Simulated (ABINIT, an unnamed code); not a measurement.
Planning a run of ABINIT 10.8.3 on BiTeI (P3m1). The input:

```
acell 3*1.0 Angstrom
rprim 
  4.339000001720 -0.000000000399 0.000000000000
  -2.169500000514 3.757684228710 0.000000000000
  0.000000000000 0.000000000000 6.854000000000
ntypat 3
znucl 83 52 53
natom 3
typat 1 2 3
xred 
  -0.000000000000 -0.000000000000 0.921045105949
  0.666666666667 0.333333333333 0.674954292903
  0.333333333333 0.666666666667 0.223300591148
pp_dirpath "pseudos"
pseudos "Bi.upf, Te.upf, I.upf"
ecut 34
ngkpt 6 6 4
nshiftk 1
shiftk 0.11 0.21 0.31
kptopt 3
chksymbreak 0
istwfk *1
occopt 1
irdwfk 1
optdriver 99
bs_calctype 1
mbpt_sciss 0.453 eV
bs_loband 14
nband 24
bs_exchange_term 1
bs_coulomb_term 21
bs_coupling 0
bs_algorithm 2
bs_freq_mesh 0 8 0.05 eV
zcut 0.15 eV
ecuteps 3
ecutwfn 17
inclvkb 2
mdf_epsinf 12.24
irdden 1
bs_haydock_niter 300
bs_haydock_tol -0.02 0
indata_prefix "in"
outdata_prefix "out"
tmpdata_prefix "tmp"
```

```sh
OMP_NUM_THREADS=1 mpirun -n 8 abinit run.abi > log
```

**Question.** How long will it take on 8 MPI ranks of Arm Neoverse V1, shared host, and how much memory?

It took 4.1 min; on shared hardware allow 2 min to 8.2 min. Peak host memory was 4.2 GiB.

The kernel grows as the square of the matrix size, and full diagonalisation as its cube.

[Paths, hosts, dates, memory and timing lines, banners, echoed tables and standing remarks are left out of the program output.]

[Logs are printed without paths, hosts, clocks, repeated set-up lines and the standing remarks that a program may print on its own settings, such as how far it seeks lower states.]

[Runs of the session that timed out or met a known fault of the program may be left out.]

[Hosts, paths, dates, database ids (printed as entryN), source tags and the programs' standing remarks are cut or masked in the printed files.]

[G0W0 gaps are taken among the corrected bands and points alone; a level outside them can change the order at an edge.]

[Where the unnamed code stands beside ABINIT at settings called matched, ABINIT's density can come from a denser mesh and the files from another edition; pairs whose starting gaps differed by over 0.03 eV were left out, so agreement reads better than it is.]
